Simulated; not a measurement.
# Magnetic state of FePt3 (Isoferroplatinum) from several starts

Aim: find out whether FePt3 (Isoferroplatinum) carries moments, and which collinear order costs least.

Main program and level: unnamed code; PBE; plane-wave spin-polarised DFT, collinear, default PAW files, self-consistent single point.

In doubt: couplings from runs with rigid moments are approximate, which bears on exchange couplings and what follows from them.

## Step 1: The starting structure

It takes space group Pm-3m (No. 221, cubic). The conventional cell has a = 3.864 Å, b = 3.864 Å, c = 3.864 Å, α = 90.00°, β = 90.00°, γ = 90.00°. Nearest to Fe lie 12 Pt at 2.73 Å. Pt has 4 Fe at 2.73 Å and 8 Pt at 2.73 Å nearest. Farther neighbours are not listed.

## Step 2: Run 1 (ferro +)

A self-consistent run from these starting moments shows which magnetic state they lead to.

All moments start parallel, the simplest order.

The input, input.yaml:

```yaml
crystal:
  lattice:
    - [3.864, 0.0, 0.0]
    - [0.0, 3.864, 0.0]
    - [0.0, 0.0, 3.864]
  atoms:
    - { symbol: Fe, position: [0.0, 0.0, 0.0], spin: 2.8 }
    - { symbol: Pt, position: [0.0, 0.5, 0.5] }
    - { symbol: Pt, position: [0.5, 0.0, 0.5] }
    - { symbol: Pt, position: [0.5, 0.5, 0.0] }
magnetization:
  spin_polarized: true
kpoints:
  mp_grid: { grid: [12, 12, 12] }
hamiltonian:
  xc: pbe
scf:
  occupations: { method: fermi_dirac, width: 0.05 }
  lower_state_search: "off"
checkpoint:
  write: ground.run
  compress: false
  write_wavefunctions: false
  write_every: 100000
```

On the command line:

```sh
$ dft run input.yaml --threads 2 --pin off --max-ram 5120MiB --backend cpu --events-out ev --progress --plain --runs-dir out
```

Numbers of over 12 decimals in the logs are rounded to 6 here.

The program printed:

```text
Engine: dft, aarch64-unknown-linux-gnu
Pseudopotentials: kind: paw
Pseudopotential: Fe, paw, valence charge 16, recommended cutoff 420 eV (normal), Fe.paw
Pseudopotential: Pt, paw, valence charge 18, recommended cutoff 420 eV (normal), Pt.paw
Functional definition: PBE
  parameter kappa = 0.804
  parameter beta = 0.066725
  exchange = pbe_x(kappa = kappa, mu = beta*pi^2/3)
  correlation = pbe_c(beta = beta)
Crystal: 4 atoms, lattice volume = 57.691 Å³
Basis set: ecut = 420 eV, 1141 PW (Γ)
Bands: 44, of which v1, the nominal top of the filled ones, is band 35 counted from 1 (34 counted from 0)
Symmetry: 48 space group operations
Space group: Pm-3m (ITA 221), of the structure as read, at distance tolerance 3.9e-5 Å
Magnetic group: BNS 221.92 (UNI 1594), of the structure as read, at distance tolerance 3.9e-5 Å
k-points: 84 of 1728
Non-local potential: Fe, projectors of the file, l = 0: 3, l = 1: 2, l = 2: 3, l = 3: 1
Non-local potential: Pt, projectors of the file, l = 0: 3, l = 1: 2, l = 2: 2, l = 3: 1
PAW form: soft (Blöchl's): semilocal exchange-correlation on the pseudo side does not see the compensation charge
PAW one-centre angular grid: Fe, 590 points (default); XC on 64 Gauss nodes
PAW one-centre angular grid: Pt, 590 points (default); XC on 64 Gauss nodes
Initial density: superposition of atomic densities (chi_scale 0.1, normalization cell)
Starting moments: Σ|m| = 2.8 μB on 1 of 4 sites
Initial wavefunctions: pseudopotential atomic-orbital guess
Functional: x = pbe(κ = 0.804, μ = 0.219515), c = pbe(β = 0.066725)
SCF iter   1: F=—  HF=-42054.946143 eV  |F-HF|=—  |Δ(HF+E_count)|=         —  Δρ=2.16e-1 (↑7.88e-2 ↓2.16e-1)  dr2=6.60e1  dr2_m=3.27e0  M=1.723 μB ∫|m|=1.771 μB  β_m=0.30  ethr=3.10e-3  ⟨swp⟩=5.8  Hψ=24024  notcnv=0  defer=20
preconditioner: auto → Kerker (q_TF=auto, 2.818 Å⁻¹)  [metal: Δε(μ)=0.001 eV  Ē_g=8.580 eV  σ=0.050 eV  W_gap=0.01  n_scr=26 (ndim 8)  ℏωp=30.1 eV  f_vac=0.000  D(μ)=5.39/eV (n_scr^D=80)]
spin=Collinear: Kerker preconditioning applied to the charge; magnetization (m = ρ↑ − ρ↓) channel mixes plain (no charge-response kernel on spin).
SCF iter   2: F=—  HF=-42054.028244 eV  |F-HF|=—  |Δ(HF+E_count)|=   9.18e-1  Δρ=1.81e-1 (↑1.10e-1 ↓1.81e-1)  dr2=4.39e1  dr2_m=9.19e-1  M=3.875 μB ∫|m|=3.883 μB  β_m=1.00  ethr=3.10e-3  ⟨swp⟩=3.6  Hψ=16727  notcnv=0  defer=305
SCF iter   3: F=—  HF=-42050.228082 eV  |F-HF|=—  |Δ(HF+E_count)|=    3.80e0  Δρ=4.95e-2 (↑2.10e-2 ↓4.95e-2)  dr2=1.90e0  dr2_m=1.37e-1  M=4.045 μB ∫|m|=4.115 μB  β_m=1.00  ethr=3.10e-3  ⟨swp⟩=3.2  Hψ=15352  notcnv=0  defer=266
SCF iter   4: F=—  HF=-42050.671837 eV  |F-HF|=—  |Δ(HF+E_count)|=   4.44e-1  Δρ=1.28e-1 (↑3.25e-2 ↓1.28e-1)  dr2=1.57e1  dr2_m=1.46e0  M=2.830 μB ∫|m|=2.998 μB  β_m=0.30  ethr=2.72e-3  ⟨swp⟩=2.5  Hψ=15250  notcnv=0  defer=290
SCF iter   5: F=—  HF=-42050.191250 eV  |F-HF|=—  |Δ(HF+E_count)|=   4.81e-1  Δρ=6.79e-2 (↑1.40e-2 ↓6.79e-2)  dr2=3.13e0  dr2_m=6.83e-1  M=4.324 μB ∫|m|=4.432 μB  β_m=1.00  ethr=2.72e-3  ⟨swp⟩=2.5  Hψ=12842  notcnv=0  defer=293
SCF iter   6: F=—  HF=-42049.939897 eV  |F-HF|=—  |Δ(HF+E_count)|=   2.51e-1  Δρ=1.36e-2 (↑1.36e-2 ↓1.10e-2)  dr2=2.83e-2  dr2_m=7.21e-2  M=4.151 μB ∫|m|=4.278 μB  β_m=0.30  ethr=2.72e-3  ⟨swp⟩=2.0  Hψ=9351  notcnv=0  defer=290
SCF iter   7: F=—  HF=-42050.118494 eV  |F-HF|=—  |Δ(HF+E_count)|=   1.79e-1  Δρ=1.53e-2 (↑1.14e-2 ↓1.53e-2)  dr2=5.23e-1  dr2_m=5.59e-3  M=4.357 μB ∫|m|=4.483 μB  β_m=1.00  ethr=4.04e-5  ⟨swp⟩=2.0  Hψ=13989  notcnv=0  defer=291
SCF iter   8: F=—  HF=-42050.184263 eV  |F-HF|=—  |Δ(HF+E_count)|=   6.58e-2  Δρ=1.07e-2 (↑1.03e-2 ↓1.07e-2)  dr2=3.28e-1  dr2_m=6.07e-4  M=4.381 μB ∫|m|=4.517 μB  β_m=0.30  ethr=4.04e-5  ⟨swp⟩=2.0  Hψ=11460  notcnv=0  defer=291
SCF iter   9: F=—  HF=-42050.217405 eV  |F-HF|=—  |Δ(HF+E_count)|=   3.31e-2  Δρ=1.00e-2 (↑6.22e-3 ↓1.00e-2)  dr2=2.57e-2  dr2_m=3.38e-2  M=4.233 μB ∫|m|=4.378 μB  β_m=0.30  ethr=4.04e-5  ⟨swp⟩=2.0  Hψ=13768  notcnv=0  defer=291
SCF iter  10: F=—  HF=-42050.243275 eV  |F-HF|=—  |Δ(HF+E_count)|=   2.59e-2  Δρ=3.04e-3 (↑3.04e-3 ↓2.15e-3)  dr2=1.08e-3  dr2_m=3.40e-3  M=4.296 μB ∫|m|=4.442 μB  β_m=1.00  ethr=3.67e-5  ⟨swp⟩=2.0  Hψ=12636  notcnv=0  defer=289
[...]
spin-set hold released at iteration 14 (site moments contracting): the magnetisation degrees of freedom join the quasi-Newton model from the next iteration; the mixer history was flushed
[...]
SCF iter  17: F=—  HF=-42050.268593 eV  |F-HF|=—  |Δ(HF+E_count)|=   2.37e-4  Δρ=4.41e-4 (↑4.41e-4 ↓4.09e-4)  dr2=6.09e-6  dr2_m=9.40e-5  M=4.341 μB ∫|m|=4.500 μB  β_m=0.43  ethr=1.82e-7  ⟨swp⟩=2.0  Hψ=11880  notcnv=0  defer=289
SCF iter  18: F=—  HF=-42050.269164 eV  |F-HF|=—  |Δ(HF+E_count)|=   5.71e-4  Δρ=2.37e-4 (↑6.69e-5 ↓2.37e-4)  dr2=2.91e-5  dr2_m=9.00e-6  M=4.347 μB ∫|m|=4.508 μB  β_m=0.71  ethr=8.71e-9  ⟨swp⟩=3.0  Hψ=15655  notcnv=0  defer=289
SCF iter  19: F=—  HF=-42050.269182 eV  |F-HF|=—  |Δ(HF+E_count)|=   1.72e-5  Δρ=7.24e-5 (↑1.08e-5 ↓7.24e-5)  dr2=3.74e-6  dr2_m=6.02e-7  M=4.350 μB ∫|m|=4.512 μB  β_m=0.85  ethr=8.71e-9  ⟨swp⟩=2.0  Hψ=12521  notcnv=0  defer=289
iter 20 met the thresholds in force, and the SCF goes on: an eigenvalue changes by 0.94 meV, over its tolerance of 0.50 meV (output.eigenvalues, Limitations)
SCF iter  20: F=-42050.269182 eV  HF=-42050.269182 eV  |F-HF|=2.21e-8  |Δ(HF+E_count)|=   9.07e-8  Δρ=5.62e-6 (↑5.62e-6 ↓4.84e-6)  dr2=3.67e-8  dr2_m=7.92e-9  M=4.351 μB ∫|m|=4.513 μB  β_m=0.93  ethr=1.43e-10  ⟨swp⟩=1.9  Hψ=18892  notcnv=0
iter 21 met the thresholds in force, and the SCF goes on: an eigenvalue changes by 1.55 meV, over its tolerance of 0.50 meV (output.eigenvalues, Limitations)
SCF iter  21: F=-42050.269182 eV  HF=-42050.269182 eV  |F-HF|=6.48e-8  |Δ(HF+E_count)|=   9.52e-9  Δρ=7.32e-6 (↑3.04e-6 ↓7.32e-6)  dr2=6.67e-8  dr2_m=3.37e-9  M=4.351 μB ∫|m|=4.513 μB  β_m=1.00  ethr=5.25e-11  ⟨swp⟩=1.0  Hψ=18618  notcnv=0
Mixer restart at iter 21: flushing history
SCF iter  22: F=-42050.269158 eV  HF=-42050.269183 eV  |F-HF|=2.50e-5  |Δ(HF+E_count)|=   1.21e-6  Δρ=1.60e-4 (↑3.57e-5 ↓1.60e-4)  dr2=2.64e-5  dr2_m=2.38e-6  M=4.350 μB ∫|m|=4.512 μB  β_m=1.00  ethr=5.25e-11  ⟨swp⟩=2.8  Hψ=13355  notcnv=0  defer=294  κ⁻¹=1.0e0(r=1)
SCF iter  23: F=-42050.269182 eV  HF=-42050.269182 eV  |F-HF|=1.88e-8  |Δ(HF+E_count)|=   1.21e-6  Δρ=4.63e-6 (↑1.01e-6 ↓4.63e-6)  dr2=2.05e-8  dr2_m=1.82e-9  M=4.351 μB ∫|m|=4.513 μB  ethr=5.25e-11  ⟨swp⟩=1.0  Hψ=21244  notcnv=0
SCF 1 converged in 23 iterations: F = -42050.269182 eV  dr2 = 2.05e-8
  greatest PAW one-centre occupation: 1.003 electrons in one spin orbital (limit 2), on the Fe atom at site 0 (counted from 0), in its partial waves of l = 1
SCF converged after 23 iterations
an eigenvalue changed by more than its tolerance at an iteration that met the thresholds in force, so the SCF went on 2 times, its first undamped step at iteration 21: the last check found none over its tolerance
Magnetization: 4.3510 μB (37.1755 up, 32.8245 down)
Absolute magnetization: 4.5136 μB (∫|ρ↑−ρ↓|, with the PAW one-centre terms)
Spin contamination: 0.1017 ħ² per cell (⟨S²⟩ above its minimum at these occupations)
Per-site moments (μB) at R_I (Å): [(3.263503, 1.127057), (0.378293, 1.127057), (0.378293, 1.127057), (0.378293, 1.127057)]
Free energy (F): -42050.269182 eV
Harris-Foulkes:  -42050.269182 eV  (|F-HF|=1.88e-8)
Internal energy: -42050.234941 eV  (E = F + TS)
E sigma→0 (E₀):  -42050.252061 eV
Entropy (-TS):   -0.034241 eV (-8.560 meV/atom)
Fermi energy:    22.305994 eV
--- Per-component energies (eV) ---
  E_band       = -622.884572
  E_kinetic    = 2260.424353
  E_local      = -6564.732035  (includes V_loc(G=0)·N_el)
  E_nonlocal   = 822.201803
  E_hartree    = 2544.001580
  E_xc         = -903.819669
  E_vxc        = -1061.116050  (∫ρ·V_xc dr)
  E_paw        = -29730.520013  (= ΣΔE_a)
  E_vpaw       = -1167.661942  (= ΣTr[D̂ρ^β])
  E_aug_tail   = 0.001453  (compensation charges beyond the density's cutoff)
  E_ewald      = -10477.792411
  E_smearing   = -0.034241  (= −TS)
  E_closure    = 0.000000  (closes the sum)
  Σ components = -42050.269182   (vs F -42050.269182, Δ=0.00e0)
```

It took 29 s on 2 threads of Arm Neoverse V2, shared host; peak memory 0.52 GiB.

Site moment by atom:

```
atom  site moment (μB)
 Fe1              3.26
 Pt2              0.38
 Pt3              0.38
 Pt4              0.38
```

The run ends ferromagnetic, with moments up to 3.26 μB.

## Step 3: Start 2: antiferro q=(0,0,1/2) +−

Wavevectors q are in fractions of the reciprocal vectors of the first cell as typed.

Opposed moments come next; the k mesh has the same density, so that energies compare.

The cell is doubled to 8 atoms to hold this order.

input.yaml, the sections that differ from step 2:

```yaml
crystal:
  lattice:
    - [3.864, 0.0, 0.0]
    - [0.0, 3.864, 0.0]
    - [0.0, 0.0, 7.728]
  atoms:
    - { symbol: Fe, position: [0.0, 0.0, 0.0], spin: 2.8 }
    - { symbol: Fe, position: [0.0, 0.0, 0.5], spin: -2.8 }
    - { symbol: Pt, position: [0.0, 0.5, 0.25] }
    - { symbol: Pt, position: [0.0, 0.5, 0.75] }
    - { symbol: Pt, position: [0.5, 0.0, 0.25] }
    - { symbol: Pt, position: [0.5, 0.0, 0.75] }
    - { symbol: Pt, position: [0.5, 0.5, 0.0] }
    - { symbol: Pt, position: [0.5, 0.5, 0.5] }
kpoints:
  mp_grid: { grid: [12, 12, 6] }
# magnetization, hamiltonian, scf, checkpoint: as in step 2
```

The program printed:

```text
[...]
Crystal: 8 atoms, lattice volume = 115.383 Å³
Basis set: ecut = 420 eV, 2281 PW (Γ)
Bands: 88, of which v1, the nominal top of the filled ones, is band 70 counted from 1 (69 counted from 0)
Symmetry: 16 space group operations
[...]
k-points: 112 of 864
[...]
Starting moments: Σ|m| = 5.6 μB on 2 of 8 sites
Starting magnetic order: antiferromagnet; a translation exchanges its spin sublattices: spin-degenerate at every k-point
[...]
SCF iter   1: F=—  HF=-84109.773773 eV  |F-HF|=—  |Δ(HF+E_count)|=         —  Δρ=1.65e-1 (↑1.65e-1 ↓1.65e-1)  dr2=1.35e2  dr2_m=6.93e0  M=0.000 μB ∫|m|=2.395 μB  β_m=0.30  ethr=3.10e-3  ⟨swp⟩=5.1  Hψ=30916  notcnv=0  defer=219
[...]
SCF iter  15: F=—  HF=-84100.674931 eV  |F-HF|=—  |Δ(HF+E_count)|=   1.51e-3  Δρ=9.69e-5 (↑9.69e-5 ↓9.69e-5)  dr2=1.85e-5  dr2_m=5.89e-6  M=0.000 μB ∫|m|=7.270 μB  β_m=0.30  ethr=6.78e-7  ⟨swp⟩=1.9  Hψ=10462  notcnv=0  defer=756
[...]
spin-set hold released at iteration 15 (site moments' squared step at or under half its running peak, from the soft ceiling on): the magnetisation degrees of freedom join the quasi-Newton model from the next iteration; the mixer history was flushed
SCF iter  16: F=—  HF=-84100.676508 eV  |F-HF|=—  |Δ(HF+E_count)|=   1.58e-3  Δρ=3.00e-4 (↑3.00e-4 ↓3.00e-4)  dr2=1.23e-4  dr2_m=7.82e-5  M=0.000 μB ∫|m|=7.278 μB  β_m=0.60  ethr=1.32e-8  ⟨swp⟩=2.0  Hψ=16432  notcnv=0  defer=756
[...]
SCF iter  23: F=-84100.678258 eV  HF=-84100.678258 eV  |F-HF|=6.00e-9  |Δ(HF+E_count)|=   1.77e-8  Δρ=1.07e-6 (↑1.07e-6 ↓1.07e-6)  dr2=6.46e-9  dr2_m=1.62e-10  M=0.000 μB ∫|m|=7.295 μB  ethr=7.14e-11  ⟨swp⟩=1.0  Hψ=19404  notcnv=0
SCF 1 converged in 23 iterations: F = -84100.678258 eV  dr2 = 6.46e-9
[...]
SCF converged after 23 iterations
Magnetization: 0.0000 μB (70.0000 up, 70.0000 down)
Absolute magnetization: 7.3113 μB (∫|ρ↑−ρ↓|, with the PAW one-centre terms)
[...]
Per-site moments (μB) at R_I (Å): [(3.286895, 1.127057), (-3.286895, 1.127057), (-1.1959633287093963e-15, 1.127057), (1.249492701403336e-15, 1.127057), (-1.1860432537693293e-15, 1.127057), (1.2398793726140214e-15, 1.127057), (0.151344, 1.127057), (-0.151344, 1.127057)]
Free energy (F): -84100.678258 eV
[...]
Internal energy: -84100.620115 eV  (E = F + TS)
E sigma→0 (E₀):  -84100.649187 eV
Entropy (-TS):   -0.058143 eV (-7.268 meV/atom)
Fermi energy:    22.245197 eV
[...]
```

Elapsed: 64 s, on 2 threads; peak memory 1.3 GiB.

Site moment by atom:

```
atom  site moment (μB)
 Fe1              3.29
 Fe2             -3.29
 Pt3              0.00
 Pt4              0.00
 Pt5              0.00
 Pt6              0.00
 Pt7              0.15
 Pt8             -0.15
```

The run ends antiferromagnetic, with moments up to 3.29 μB, 17.5 meV an atom below the first run in free energy.

## Step 4: Order 3, typed as antiferro q=(0,1/2,1/2) +−

The density is converged from the given moments; the state reached depends on that start.

This order needs a doubled cell of 8 atoms.

This run holds the same structure in another cell (b 3.864 → 7.728 Å, c 7.728 → 5.465 Å, α 90.0 → 45.0°).

input.yaml, the sections that differ from step 3:

```yaml
crystal:
  lattice:
    - [3.864, 0.0, 0.0]
    - [0.0, 7.728, 0.0]
    - [0.0, 3.864, 3.864]
  atoms:
    - { symbol: Fe, position: [0.0, 0.0, 0.0], spin: 2.8 }
    - { symbol: Fe, position: [0.0, 0.5, 0.0], spin: -2.8 }
    - { symbol: Pt, position: [0.0, 0.0, 0.5] }
    - { symbol: Pt, position: [0.0, 0.5, 0.5] }
    - { symbol: Pt, position: [0.5, 0.75, 0.5] }
    - { symbol: Pt, position: [0.5, 0.25, 0.5] }
    - { symbol: Pt, position: [0.5, 0.25, 0.0] }
    - { symbol: Pt, position: [0.5, 0.75, 0.0] }
kpoints:
  mp_grid: { grid: [12, 6, 12] }
# magnetization, hamiltonian, scf, checkpoint: as in step 3
```

The program printed:

```text
[...]
Crystal: 8 atoms, lattice volume = 115.383 Å³
Basis set: ecut = 420 eV, 2273 PW (Γ)
Bands: 88, of which v1, the nominal top of the filled ones, is band 70 counted from 1 (69 counted from 0)
Symmetry: 16 space group operations
[...]
k-points: 112 of 864
[...]
Starting moments: Σ|m| = 5.6 μB on 2 of 8 sites
[...]
Free energy (F): -84100.713863 eV
[...]
Internal energy: -84100.654489 eV  (E = F + TS)
E sigma→0 (E₀):  -84100.684176 eV
Entropy (-TS):   -0.059373 eV (-7.422 meV/atom)
Fermi energy:    22.241647 eV
[...]
[key lines of the parts left out:]
SCF converged after 23 iterations
Magnetization: 0.0000 μB (70.0000 up, 70.0000 down)
```

Run time: 77 s. Hardware: 2 threads; peak memory 1.3 GiB.

Site moment by atom:

```
atom  site moment (μB)
 Fe1              3.26
 Fe2             -3.26
 Pt3              0.00
 Pt4              0.00
 Pt5              0.00
 Pt6              0.00
 Pt7              0.00
 Pt8              0.00
```

The run ends antiferromagnetic, with moments up to 3.26 μB, 21.9 meV an atom below the first run in free energy.

## Step 5: Order 4, typed as antiferro q=(1/2,1/2,1/2) +−

This order needs a doubled cell of 8 atoms.

This run holds the same structure in another cell (a 3.864 → 7.728 Å, b 7.728 → 5.465 Å, α 45.0 → 60.0°, β 90.0 → 45.0°, γ 90.0 → 45.0°).

input.yaml, the sections that differ from step 4:

```yaml
crystal:
  lattice:
    - [7.728, 0.0, 0.0]
    - [3.864, 3.864, 0.0]
    - [3.864, 0.0, 3.864]
  atoms:
    - { symbol: Fe, position: [0.0, 0.0, 0.0], spin: 2.8 }
    - { symbol: Fe, position: [0.5, 0.0, 0.0], spin: -2.8 }
    - { symbol: Pt, position: [0.5, 0.5, 0.5] }
    - { symbol: Pt, position: [0.0, 0.5, 0.5] }
    - { symbol: Pt, position: [0.0, 0.0, 0.5] }
    - { symbol: Pt, position: [0.5, 0.0, 0.5] }
    - { symbol: Pt, position: [0.0, 0.5, 0.0] }
    - { symbol: Pt, position: [0.5, 0.5, 0.0] }
kpoints:
  mp_grid: { grid: [6, 12, 12] }
# magnetization, hamiltonian, scf, checkpoint: as in step 4
```

The program printed:

```text
[...]
Crystal: 8 atoms, lattice volume = 115.383 Å³
Basis set: ecut = 420 eV, 2229 PW (Γ)
Bands: 88, of which v1, the nominal top of the filled ones, is band 70 counted from 1 (69 counted from 0)
Symmetry: 48 space group operations
[...]
k-points: 44 of 864
[...]
Starting moments: Σ|m| = 5.6 μB on 2 of 8 sites
[...]
Free energy (F): -84100.503397 eV
[...]
Internal energy: -84100.445001 eV  (E = F + TS)
E sigma→0 (E₀):  -84100.474199 eV
Entropy (-TS):   -0.058396 eV (-7.300 meV/atom)
Fermi energy:    22.245442 eV
[...]
[key lines of the parts left out:]
SCF converged after 19 iterations
Magnetization: 0.0000 μB (70.0000 up, 70.0000 down)
```

The job ended after 22 s (2 threads; peak memory 0.79 GiB).

The run ends antiferromagnetic, with moments up to 3.33 μB, 4.37 meV an atom above the first run in free energy.

## Step 6: Ranking

Lowest of the starts tried; no proof of the ground state. Ranking, by row:

```
                 typed order        final state  order kept  energy over the lowest (meV an atom)  energy (meV a magnetic atom)  largest moment (μB)  net moment (μB a cell)  atoms
  antiferro q=(0,1/2,1/2) +-  antiferromagnetic         yes                                     0                             0                3.263                       0      8
    antiferro q=(0,0,1/2) +-  antiferromagnetic         yes                                 4.451                          17.8                3.287                       0      8
                     ferro +      ferromagnetic         yes                                 21.94                         87.75                3.264                   4.351      4
antiferro q=(1/2,1/2,1/2) +-  antiferromagnetic         yes                                 26.31                         105.2                3.329                       0      8
```

## Step 7: Against a Heisenberg model

Couplings from a run on the lowest state (rigid moments), the nearest shells, then any above a tenth of the largest J:

```
 pair  distance (Å)  mean J (meV)  range within the shell (meV)
Fe–Fe          3.86         -1.90                           3.9
Fe–Fe          5.46         -6.49                           2.8
Fe–Fe          6.69       -0.0932                             0
Fe–Fe          7.73         0.487                          0.63
Fe–Fe          8.64        0.0267                          0.54
Fe–Fe          9.46         0.235                          0.49
```

With E = −Σ J e·e over ordered pairs, summed pair by pair out to 10.93 Å, the orders cost (meV a magnetic atom):

```
                 typed order  self-consistent  from the couplings
  antiferro q=(0,1/2,1/2) +-              0.0                 0.0
    antiferro q=(0,0,1/2) +-             17.8                -5.8
                     ferro +             87.7               107.6
antiferro q=(1/2,1/2,1/2) +-            105.2                84.6
```

## Step 8: Results

| Item | Value |
| --- | --- |
| lowest state found | antiferromagnetic (typed antiferro q=(0,1/2,1/2) +−) |
| largest site moment in that state | 3.26 μB |
| net moment a cell in that state | 0 μB |
| next state | antiferromagnetic, 17.8 meV a magnetic atom higher |

**Reading.** Of the runs that finished, the antiferromagnetic state from the start «antiferro q=(0,1/2,1/2) +−» lies lowest, with moments up to 3.26 μB, 18 meV a magnetic atom below the next, another antiferromagnetic state. The moments on Fe change by no more than 3 % between the orders, so they keep their size. A coupling run on the lowest state with moments reads a negative rotation (-13 meV a cell at q = (0.17, 0.00, -0.50) of its cell, a point of a coarse mesh), so another order, collinear or not, may lie lower; for orders in the ranking the self-consistent energies outweigh this reading. The couplings rank the orders otherwise than the self-consistent runs; why was not tested.

What this leaves open: Only free energies at a smearing of 0.05 eV are compared; with states at the Fermi level the differences shift at zero width. Only 4 distinct collinear end states were compared; further patterns, canted and longer-period orders are not in the ranking. The cell is a database entry; whether it is the phase that this substance takes at low temperature was not checked, so the results belong to this structure alone. The program's own search for lower states was off in the run that this rests on.

[Logs and program files are shortened in this print: banners, set-up blocks, solver, clock and traceback lines can be left out without a mark of their own.]

[Logs are printed without paths, hosts, clocks, repeated set-up lines and the standing remarks that a program may print on its own settings, such as how far it seeks lower states.]

[Hosts, paths, dates, database ids (printed as entryN), source tags and the programs' standing remarks are cut or masked in the printed files.]

[Where a cell is said to come from a database of computed structures, the database is the Materials Project.]
